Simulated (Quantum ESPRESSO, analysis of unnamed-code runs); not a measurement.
# Vibrations at H_C in MgB2C2 (Pnnm) from displaced atoms (Quantum ESPRESSO)

Aim: the highest vibrational modes at H_C in MgB2C2 (Pnnm), charge +1, from forces under small displacements. Model: a cell of 60 host atoms with 1 C taken out and 1 H put in.

Calculated with Quantum ESPRESSO 7.5; Quantum ESPRESSO plane-wave DFT, PBEsol, GBRV 1.5 PBEsol potentials; relaxation and finite-displacement force constants of a defect supercell.

**1. Set-up**

The cell holds 60 atoms: 12 Mg, 24 B, 23 C and 1 H. Cell: a = 8.525 Å, b = 8.525 Å, c = 8.298 Å, α = 90.0°, β = 90.0°, γ = 65.6°. It derives from MgB2C2. Nearest the centre at fractional (0.503, 0.718, 0.500): H34 at 0.04 Å, B28 at 1.56 Å, B49 at 1.58 Å, B29 at 1.59 Å, Mg24 at 2.31 Å, Mg44 at 2.33 Å, Mg22 at 2.40 Å, C39 at 2.71 Å. The cell carries charge +1.

The host's cell was relaxed beforehand at this level; the supercell's shortest repeat is 8.3 Å, and it is sampled at the zone centre.

**2. Relaxation**

Harmonic modes want a structure without forces; the start is slightly displaced and has no symmetry.

pw.in reads:

```
&CONTROL
  calculation = 'relax'
  prefix = 'pwscf'
  outdir = './tmp'
  pseudo_dir = './pseudo'
  tprnfor = .true.
  disk_io = 'low'
  nstep = 90
  forc_conv_thr = 0.00047
  etot_conv_thr = 0.0001
/
&SYSTEM
  ibrav = 0
  A = 8.52458677
  nat = 60
  ntyp = 4
  ecutwfc = 45
  ecutrho = 360
  nbnd = 150
  occupations = 'smearing'
  smearing = 'fd'
  degauss = 0.00073499
  tot_charge = 1
  nosym = .true.
/
&ELECTRONS
  conv_thr = 6d-08
  electron_maxstep = 100
  mixing_beta = 0.5
/
&IONS
  ion_dynamics = 'bfgs'
/
ATOMIC_SPECIES
Mg    24.3050 mg_pbesol_v1.4.uspp.F.UPF
B     10.8100 b_pbesol_v1.4.uspp.F.UPF
C     12.0110 c_pbesol_v1.2.uspp.F.UPF
H      1.0080 h_pbesol_v1.4.uspp.F.UPF
CELL_PARAMETERS alat
   0.5417620633    0.8405318945    0.0000000000
  -0.5417620633    0.8405318945    0.0000000000
   0.0000000000    0.0000000000    0.9733789495
ATOMIC_POSITIONS alat
Mg    -0.2709355019    0.4205717759    0.1630060022
Mg     0.2722513923    0.4229816724    0.1587299151
Mg    -0.0022966467   -0.0009253418   -0.0000635086
Mg    -0.0020328481    0.8378404566   -0.0005248677
B     -0.0627789811    0.6153422252    0.1589034646
B     -0.0614604824    1.4531792537    0.1616697774
B      0.0624376541    0.2275019864    0.1634865582
B      0.0650931714    1.0698292158    0.1600976970
B     -0.2075159831    1.0338691561    0.0024279083
B      0.3370820384    1.0310430293   -0.0004597736
B     -0.3357306150    0.6473250982    0.0007862612
B      0.2079314770    0.6477007531    0.0020328900
C     -0.1163210148    0.1853305807    0.1613421888
C     -0.1146102686    1.0297712448    0.1629929836
C      0.1152788997    0.6531890863    0.1609087984
C      0.1147675491    1.4937739582    0.1641066756
C     -0.1528520203    0.6080786160   -0.0009725157
C      0.3863868528    0.6052523518    0.0003241991
C     -0.3911241240    1.0756049885    0.0009814569
C      0.1554861165    1.0774116954   -0.0004496899
Mg    -0.2738516293    0.4224141992    0.4867114932
Mg     0.2704403417    0.4206865151    0.4871762775
Mg    -0.0001237527    0.0016926336    0.3238106578
Mg    -0.0016922676    0.8394866965    0.3265354201
B     -0.0647339414    0.6126469183    0.4858421310
B     -0.0673213812    1.4524901153    0.4894441090
B      0.0630505691    0.2273308114    0.4866403460
B      0.0619223709    1.0658670151    0.4867793469
B     -0.2087028789    1.0307078460    0.3242941938
B      0.3339976107    1.0314368745    0.3216727039
B     -0.3345732835    0.6491566893    0.3214585723
B      0.2067070444    0.6486916185    0.3247567267
C     -0.1159881886    0.1827838076    0.4851209654
H     -0.1209661944    1.0253316218    0.4871694820
C      0.1189301931    0.6535835641    0.4881499746
C      0.1177681139    1.4941932372    0.4889983419
C     -0.1511723434    0.6055561231    0.3231951227
C      0.3879779260    0.6056466844    0.3251062203
C     -0.3880513633    1.0722354808    0.3278112589
C      0.1563827449    1.0762149866    0.3245278125
Mg    -0.2701318513    0.4218633278    0.8081388804
Mg     0.2725412141    0.4231001560    0.8063226159
Mg     0.0033000203   -0.0000580040    0.6504593531
Mg     0.0006682974    0.8393616636    0.6487573280
B     -0.0604651205    0.6162922142    0.8122937164
B     -0.0607425126    1.4506628264    0.8130575293
B      0.0632455678    0.2257963880    0.8098092618
B      0.0609641367    1.0658975501    0.8091614884
B     -0.2094422609    1.0329162911    0.6463425089
B      0.3329216128    1.0371286264    0.6479884233
B     -0.3328421952    0.6474552349    0.6483534732
B      0.2060133670    0.6463004154    0.6481094558
C     -0.1174940763    0.1841233752    0.8096218434
C     -0.1148609253    1.0248462165    0.8099491598
C      0.1153698105    0.6529836860    0.8081256328
C      0.1144120005    1.4949312138    0.8112125029
C     -0.1522739075    0.6056008132    0.6502690891
C      0.3866679737    0.6043242783    0.6457711501
C     -0.3870872773    1.0758387870    0.6483722945
C      0.1568042974    1.0744277185    0.6507434706
K_POINTS gamma
```

Run with:

```sh
> OMP_NUM_THREADS=1 mpirun -n 4 pw.x -in pw.in > pw.out
```

Log:

```text
[shortened: banners, details of potentials and solvers, and blank lines are left out]
     gamma-point specific algorithms are used
     one sub-group per band group will be used
     scalapack distributed-memory algorithm (size of sub-group:  2*  2 procs)
     bravais-lattice index     =            0
     lattice parameter (alat)  =      16.1091  a.u.
     unit-cell volume          =    3705.8799 (a.u.)^3
     number of atoms/cell      =           60
     number of atomic types    =            4
     number of electrons       =       284.00
     number of Kohn-Sham states=          150
     kinetic-energy cutoff     =      45.0000  Ry
     charge density cutoff     =     360.0000  Ry
     scf convergence threshold =      6.0E-08
     mixing beta               =       0.5000
     number of iterations used =            8  plain     mixing
     energy convergence thresh.=      1.0E-04
     force convergence thresh. =      4.7E-04
     Exchange-correlation= SLA  PW   PSX  PSC
                           (   1   4  10   8   0   0   0)
     nstep                     =           90
     crystal axes: (cart. coord. in units of alat)
               a(1) = (   0.541762   0.840532   0.000000 )
               a(2) = (  -0.541762   0.840532   0.000000 )
               a(3) = (   0.000000   0.000000   0.973379 )
     PseudoPot. # 1 for Mg read from file:
     mg_pbesol_v1.4.uspp.F.UPF
     Pseudo is Ultrasoft, Zval = 10.0
[...]
PseudoPot. # 2 for B  read from file:
     b_pbesol_v1.4.uspp.F.UPF
     Pseudo is Ultrasoft + core correction, Zval =  3.0
     PseudoPot. # 3 for C  read from file:
     c_pbesol_v1.2.uspp.F.UPF
     Pseudo is Ultrasoft + core correction, Zval =  4.0
     PseudoPot. # 4 for H  read from file:
     h_pbesol_v1.4.uspp.F.UPF
     Pseudo is Ultrasoft, Zval =  1.0
     atomic species   valence    mass     pseudopotential
     Mg               10.00    24.30500     Mg( 1.00)
     B                 3.00    10.81000     B ( 1.00)
     C                 4.00    12.01100     C ( 1.00)
     H                 1.00     1.00800     H ( 1.00)
     No symmetry found
     site n.     atom                  positions (alat units)
         1        Mg     tau(   1) = (  -0.2709355   0.4205718   0.1630060  )
         2        Mg     tau(   2) = (   0.2722514   0.4229817   0.1587299  )
         3        Mg     tau(   3) = (  -0.0022966  -0.0009253  -0.0000635  )
         4        Mg     tau(   4) = (  -0.0020328   0.8378405  -0.0005249  )
[...]
number of k points=     1  Fermi-Dirac smearing, width (Ry)=  0.0007
                       cart. coord. in units 2pi/alat
        k(    1) = (   0.0000000   0.0000000   0.0000000), wk =   2.0000000
     Dense  grid:   213744 G-vectors     FFT dimensions: ( 100, 100,  96)
     Smooth grid:    75542 G-vectors     FFT dimensions: (  72,  72,  72)
     starting charge     281.3895, renormalised to     284.0000
     Self-consistent Calculation
     iteration #  1     ecut=    45.00 Ry     beta= 0.50
     total energy              =   -1917.69196257 Ry
     estimated scf accuracy    <       9.73276841 Ry
     iteration #  2     ecut=    45.00 Ry     beta= 0.50
     total energy              =   -1918.17964025 Ry
     estimated scf accuracy    <       5.54611294 Ry
     iteration #  3     ecut=    45.00 Ry     beta= 0.50
     total energy              =   -1919.64141551 Ry
     estimated scf accuracy    <       3.80285761 Ry
[...]
estimated scf accuracy    <       0.00001242 Ry
[... 249 further cycles ...]
     iteration #  5     ecut=    45.00 Ry     beta= 0.50
     total energy              =   -1920.15882247 Ry
     estimated scf accuracy    <       0.00000002 Ry
     iteration #  6     ecut=    45.00 Ry     beta= 0.50
     total energy              =   -1920.15882247 Ry
     estimated scf accuracy    <          3.4E-09 Ry
     iteration #  7     ecut=    45.00 Ry     beta= 0.50
     End of self-consistent calculation
          k = 0.0000 0.0000 0.0000 (  9424 PWs)   bands (ev):
   -67.1775 -67.0792 -67.0754 -66.9590 -66.9550 -66.9250 -66.9194 -66.9134
   -66.8969 -66.8931 -66.8849 -66.8803 -34.1699 -34.1592 -34.1372 -34.0886
   -34.0586 -34.0539 -34.0459 -34.0419 -34.0379 -33.9687 -33.9484 -33.9417
   -33.9367 -33.9303 -33.9236 -33.9216 -33.9184 -33.9087 -33.9059 -33.9004
[...]
the Fermi energy is     8.2212 ev
!    total energy              =   -1920.15882247 Ry
     estimated scf accuracy    <          4.2E-10 Ry
     smearing contrib. (-TS)   =       0.00000000 Ry
     internal energy E=F+TS    =   -1920.15882247 Ry
     The total energy is F=E-TS. E is the sum of the following terms:
     one-electron contribution =   -1196.09758387 Ry
     hartree contribution      =     679.96423745 Ry
     xc contribution           =    -354.64479183 Ry
     ewald contribution        =   -1049.38068423 Ry
     convergence has been achieved in   7 iterations
     Forces acting on atoms (cartesian axes, Ry/au):
     atom    1 type  1   force =     0.00003159   -0.00022357    0.00006258
     atom    2 type  1   force =    -0.00036949    0.00005975   -0.00004370
     atom    3 type  1   force =     0.00016307    0.00039173    0.00008516
     atom    4 type  1   force =    -0.00008038    0.00006521    0.00003176
[...]
Total force =     0.002321     Total SCF correction =     0.000074
     Energy error            =      1.1E-05 Ry
     Gradient error          =      4.9E-04 Ry/Bohr
     number of scf cycles    =  30
     number of bfgs steps    =  29
     energy             old  =   -1920.1588111118 Ry
     energy             new  =   -1920.1588224749 Ry
     CASE: energy            _new < energy            _old
     new trust radius        =       0.0037497957 bohr
     new conv_thr            =       0.0000000006 Ry
ATOMIC_POSITIONS (alat)
Mg              -0.2713145183        0.4212580240        0.1612666636
Mg               0.2679774919        0.4198962661        0.1613969079
Mg              -0.0078450450       -0.0071994092       -0.0003218420
Mg               0.0063890387        0.8375439842       -0.0002833408
[...]
Self-consistent Calculation
     iteration #  1     ecut=    45.00 Ry     beta= 0.50
     total energy              =   -1920.15883005 Ry
     estimated scf accuracy    <       0.00000523 Ry
     iteration #  2     ecut=    45.00 Ry     beta= 0.50
     total energy              =   -1920.15883062 Ry
     estimated scf accuracy    <       0.00000153 Ry
     iteration #  3     ecut=    45.00 Ry     beta= 0.50
     total energy              =   -1920.15883094 Ry
     estimated scf accuracy    <       0.00000058 Ry
[...]
estimated scf accuracy    <       0.00000005 Ry
     iteration #  5     ecut=    45.00 Ry     beta= 0.50
     total energy              =   -1920.15883104 Ry
     estimated scf accuracy    <       0.00000001 Ry
     iteration #  6     ecut=    45.00 Ry     beta= 0.50
     total energy              =   -1920.15883104 Ry
     estimated scf accuracy    <          2.2E-09 Ry
     iteration #  7     ecut=    45.00 Ry     beta= 0.50
     End of self-consistent calculation
          k = 0.0000 0.0000 0.0000 (  9424 PWs)   bands (ev):
   -67.1781 -67.0794 -67.0756 -66.9591 -66.9553 -66.9243 -66.9185 -66.9143
   -66.8969 -66.8931 -66.8847 -66.8803 -34.1704 -34.1599 -34.1378 -34.0887
   -34.0588 -34.0541 -34.0461 -34.0420 -34.0381 -33.9688 -33.9488 -33.9418
   -33.9369 -33.9296 -33.9237 -33.9208 -33.9186 -33.9088 -33.9057 -33.8997
[...]
the Fermi energy is     8.2208 ev
!    total energy              =   -1920.15883104 Ry
     estimated scf accuracy    <          2.4E-10 Ry
     smearing contrib. (-TS)   =       0.00000000 Ry
     internal energy E=F+TS    =   -1920.15883104 Ry
     The total energy is F=E-TS. E is the sum of the following terms:
     one-electron contribution =   -1196.11829096 Ry
     hartree contribution      =     679.97421208 Ry
     xc contribution           =    -354.64584688 Ry
     ewald contribution        =   -1049.36890527 Ry
     convergence has been achieved in   7 iterations
     Forces acting on atoms (cartesian axes, Ry/au):
     atom    1 type  1   force =     0.00010549   -0.00017567    0.00013071
     atom    2 type  1   force =    -0.00023847    0.00008508    0.00003476
     atom    3 type  1   force =     0.00014091    0.00033549    0.00006947
     atom    4 type  1   force =    -0.00002272    0.00003826    0.00000210
[...]
Total force =     0.002088     Total SCF correction =     0.000056
     Energy error            =      8.6E-06 Ry
     Gradient error          =      4.2E-04 Ry/Bohr
     bfgs converged in  31 scf cycles and  30 bfgs steps
     (criteria: energy <  1.0E-04 Ry, force <  4.7E-04 Ry/Bohr)
     End of BFGS Geometry Optimization
     Final energy             =   -1920.1588310418 Ry
Begin final coordinates
ATOMIC_POSITIONS (alat)
Mg              -0.2713145183        0.4212580240        0.1612666636
Mg               0.2679774919        0.4198962661        0.1613969079
Mg              -0.0078450450       -0.0071994092       -0.0003218420
Mg               0.0063890387        0.8375439842       -0.0002833408
[...]
End final coordinates
   JOB DONE.
```

It took 8.7 min on 4 MPI ranks of Arm Neoverse V2, shared host; peak memory 1.2 GiB.

The steps of the relaxation (22 of 31):

| step | energy less that of the first step (eV) |
| --- | --- |
| 0 | 0.0000 |
| 1 | -0.9229 |
| 3 | -1.2445 |
| 4 | -1.2979 |
| 6 | -1.4006 |
| 7 | -1.4536 |
| 9 | -1.6150 |
| 10 | -1.7068 |
| 11 | -1.8411 |
| 13 | -2.0762 |
| 14 | -2.1551 |
| 16 | -2.2515 |
| 17 | -2.2762 |
| 19 | -2.3057 |
| 20 | -2.3132 |
| 21 | -2.3174 |
| 23 | -2.3213 |
| 24 | -2.3222 |
| 26 | -2.3232 |
| 27 | -2.3235 |
| 29 | -2.3239 |
| 30 | -2.3240 |

The atoms that moved most (Å):

| atom | dx | dy | dz | length |
| --- | --- | --- | --- | --- |
| H34 | 0.658 | 1.412 | -0.001 | 1.558 |
| B49 | -0.076 | -0.126 | 0.202 | 0.250 |
| B29 | -0.083 | -0.107 | -0.184 | 0.229 |
| B28 | -0.011 | 0.188 | -0.002 | 0.188 |
| Mg43 | -0.100 | -0.076 | -0.013 | 0.126 |
| Mg23 | -0.072 | -0.091 | 0.000 | 0.116 |
| B27 | -0.009 | -0.094 | -0.002 | 0.094 |
| C59 | 0.008 | -0.088 | -0.012 | 0.090 |

From the first step to the last the energy fell by 2.324 eV, and the largest move was 1.56 Å (H34).

**3. Displaced atoms**

Forces at +u and −u give one row of force constants by a central difference; the threshold is tighter, since small differences of forces are read.

3 atoms, the light atom and those nearest to it (Mg22, B28 and H34) are moved by ±0.015 Å along x, y and z, one at a time: 18 runs. The first:

pw.in reads:

```
&CONTROL
  calculation = 'scf'
  prefix = 'pwscf'
  outdir = './tmp'
  pseudo_dir = './pseudo'
  tprnfor = .true.
  disk_io = 'low'
/
&SYSTEM
  ibrav = 0
  A = 8.52458677
  nat = 60
  ntyp = 4
  ecutwfc = 45
  ecutrho = 360
  nbnd = 150
  occupations = 'smearing'
  smearing = 'fd'
  degauss = 0.00073499
  tot_charge = 1
  nosym = .true.
/
&ELECTRONS
  conv_thr = 1d-09
  electron_maxstep = 100
  mixing_beta = 0.5
  startingpot = 'file'
  startingwfc = 'file'
/
ATOMIC_SPECIES
Mg    24.3050 mg_pbesol_v1.4.uspp.F.UPF
B     10.8100 b_pbesol_v1.4.uspp.F.UPF
C     12.0110 c_pbesol_v1.2.uspp.F.UPF
H      1.0080 h_pbesol_v1.4.uspp.F.UPF
CELL_PARAMETERS alat
   0.5417620633    0.8405318945    0.0000000000
  -0.5417620633    0.8405318945    0.0000000000
   0.0000000000    0.0000000000    0.9733789495
ATOMIC_POSITIONS alat
Mg    -0.2713145183    0.4212580240    0.1612666636
Mg     0.2679774919    0.4198962661    0.1613969079
[... 21 atom lines left out ...]
Mg     0.0056239345    0.8419109879    0.3265778191
[... 3 atom lines left out ...]
B      0.0605886284    1.0878741941    0.4865310697
B     -0.2184578227    1.0181859378    0.3026937696
[... 4 atom lines left out ...]
H     -0.0437616159    1.1909583994    0.4870302742
[... 9 atom lines left out ...]
Mg     0.0056258365    0.8418055986    0.6462668053
[... 4 atom lines left out ...]
B     -0.2183622531    1.0181342048    0.6700901712
[... 10 atom lines left out ...]
C      0.1514459918    1.0728115522    0.6485452387
K_POINTS gamma
```

Log:

```text
[shortened: banners, details of potentials and solvers, and blank lines are left out]
[banner, memory and clock lines left out]
     gamma-point specific algorithms are used
     one sub-group per band group will be used
     bravais-lattice index     =            0
     lattice parameter (alat)  =      16.1091  a.u.
     unit-cell volume          =    3705.8799 (a.u.)^3
     number of atoms/cell      =           60
     number of atomic types    =            4
     number of electrons       =       284.00
     number of Kohn-Sham states=          150
     kinetic-energy cutoff     =      45.0000  Ry
     charge density cutoff     =     360.0000  Ry
     scf convergence threshold =      1.0E-09
     mixing beta               =       0.5000
     number of iterations used =            8  plain     mixing
     Exchange-correlation= SLA  PW   PSX  PSC
                           (   1   4  10   8   0   0   0)
     crystal axes: (cart. coord. in units of alat)
[...]
The initial density is read from file :
     ./tmp/pwscf.save/charge-density
     Self-consistent Calculation
     iteration #  1     ecut=    45.00 Ry     beta= 0.50
     total energy              =   -1920.14967149 Ry
     estimated scf accuracy    <       0.13246558 Ry
     iteration #  2     ecut=    45.00 Ry     beta= 0.50
[...]
total energy              =   -1920.15878485 Ry
     estimated scf accuracy    <          1.1E-09 Ry
     iteration # 12     ecut=    45.00 Ry     beta= 0.50
[...]
k = 0.0000 0.0000 0.0000 (  9424 PWs)   bands (ev):
   -67.1756 -67.0794 -67.0756 -66.9594 -66.9555 -66.9245 -66.9184 -66.9145
[...]
the Fermi energy is     8.2194 ev
!    total energy              =   -1920.15878485 Ry
     estimated scf accuracy    <          2.8E-10 Ry
[...]
convergence has been achieved in  12 iterations
     Forces acting on atoms (cartesian axes, Ry/au):
     atom    1 type  1   force =     0.00012571   -0.00016774    0.00013765
[...]
Total force =     0.004975     Total SCF correction =     0.000057
```

Run time: 23 s. Hardware: 4 MPI ranks; peak memory 1.3 GiB.

Force on H34 when it is itself moved (eV/Å):

| move | Fx | Fy | Fz |
| --- | --- | --- | --- |
| −x | 0.1679 | -0.1116 | -0.0081 |
| +x | -0.1615 | 0.1200 | -0.0075 |
| −y | -0.1147 | 0.1289 | -0.0074 |
| +y | 0.1169 | -0.1234 | -0.0082 |
| −z | 0.0052 | 0.0002 | 0.0256 |
| +z | 0.0058 | -0.0006 | -0.0412 |

The 18 runs took 6.1 min together.

**4. The modes**

The force constants among the moved atoms are symmetrised, corrected on the diagonal by the sum over all atoms, weighted by the masses and diagonalised.

Frequencies (cm⁻¹): 185, 333, 344, 485, 588, 720, 786, 910, 2235.

The highest, neighbours within 1.3 cm⁻¹ together:

| mode (cm⁻¹) | modes | mostly on | share |
| --- | --- | --- | --- |
| 2235 | 1 | H34 | 0.94 |
| 910 | 1 | B28 | 0.73 |
| 786 | 1 | H34 | 0.70 |
| 720 | 1 | H34 | 0.73 |
| 588 | 1 | B28 | 0.89 |
| 485 | 1 | B28 | 0.76 |
| 344 | 1 | Mg22 | 1.00 |
| 333 | 1 | Mg22 | 1.00 |

With one mass changed (modes that lie mostly on that atom and can be followed):

| atom | new mass (u) | mode (cm⁻¹) | with the new mass (cm⁻¹) | old over new |
| --- | --- | --- | --- | --- |
| H34 | 2.014 | 2235 | 1630 | 1.371 |

**5. Outcome**

- atoms displaced: 3
- highest modes: 2235, 910, 786, 720 cm⁻¹
- highest mode lies on: H34, share 0.94

The highest mode lies at 2235 cm⁻¹, with a share of 0.94 on H34. In the relaxed cell the nearest neighbours of H34 are B28 at 1.25 Å, Mg22 at 2.03 Å and B26 at 2.17 Å. A mass of 2.01 u on H34 moves the 2235 cm⁻¹ mode to 1630 cm⁻¹, a ratio of 1.371 against 1.414 for the atom alone on a fixed wall. The host's spectrum isn't part of this session; modes inside it are discrete here only because the other atoms are held. The runs told in this session's steps took 15 min of wall time together, on 4 MPI ranks. Limits: harmonic modes at zero temperature, one cell at the zone centre, and PBEsol's own bond lengths, which move frequencies by a few per cent; hydrogen in a bridge or a short hydrogen bond is strongly anharmonic, and modes on the outer displaced atoms depend on the cut.

[Logs are printed without paths, hosts, clocks, repeated set-up lines and the standing remarks that a program may print on its own settings, such as how far it seeks lower states.]

[Hosts, paths, dates, database ids (printed as entryN), source tags and the programs' standing remarks are cut or masked in the printed files.]
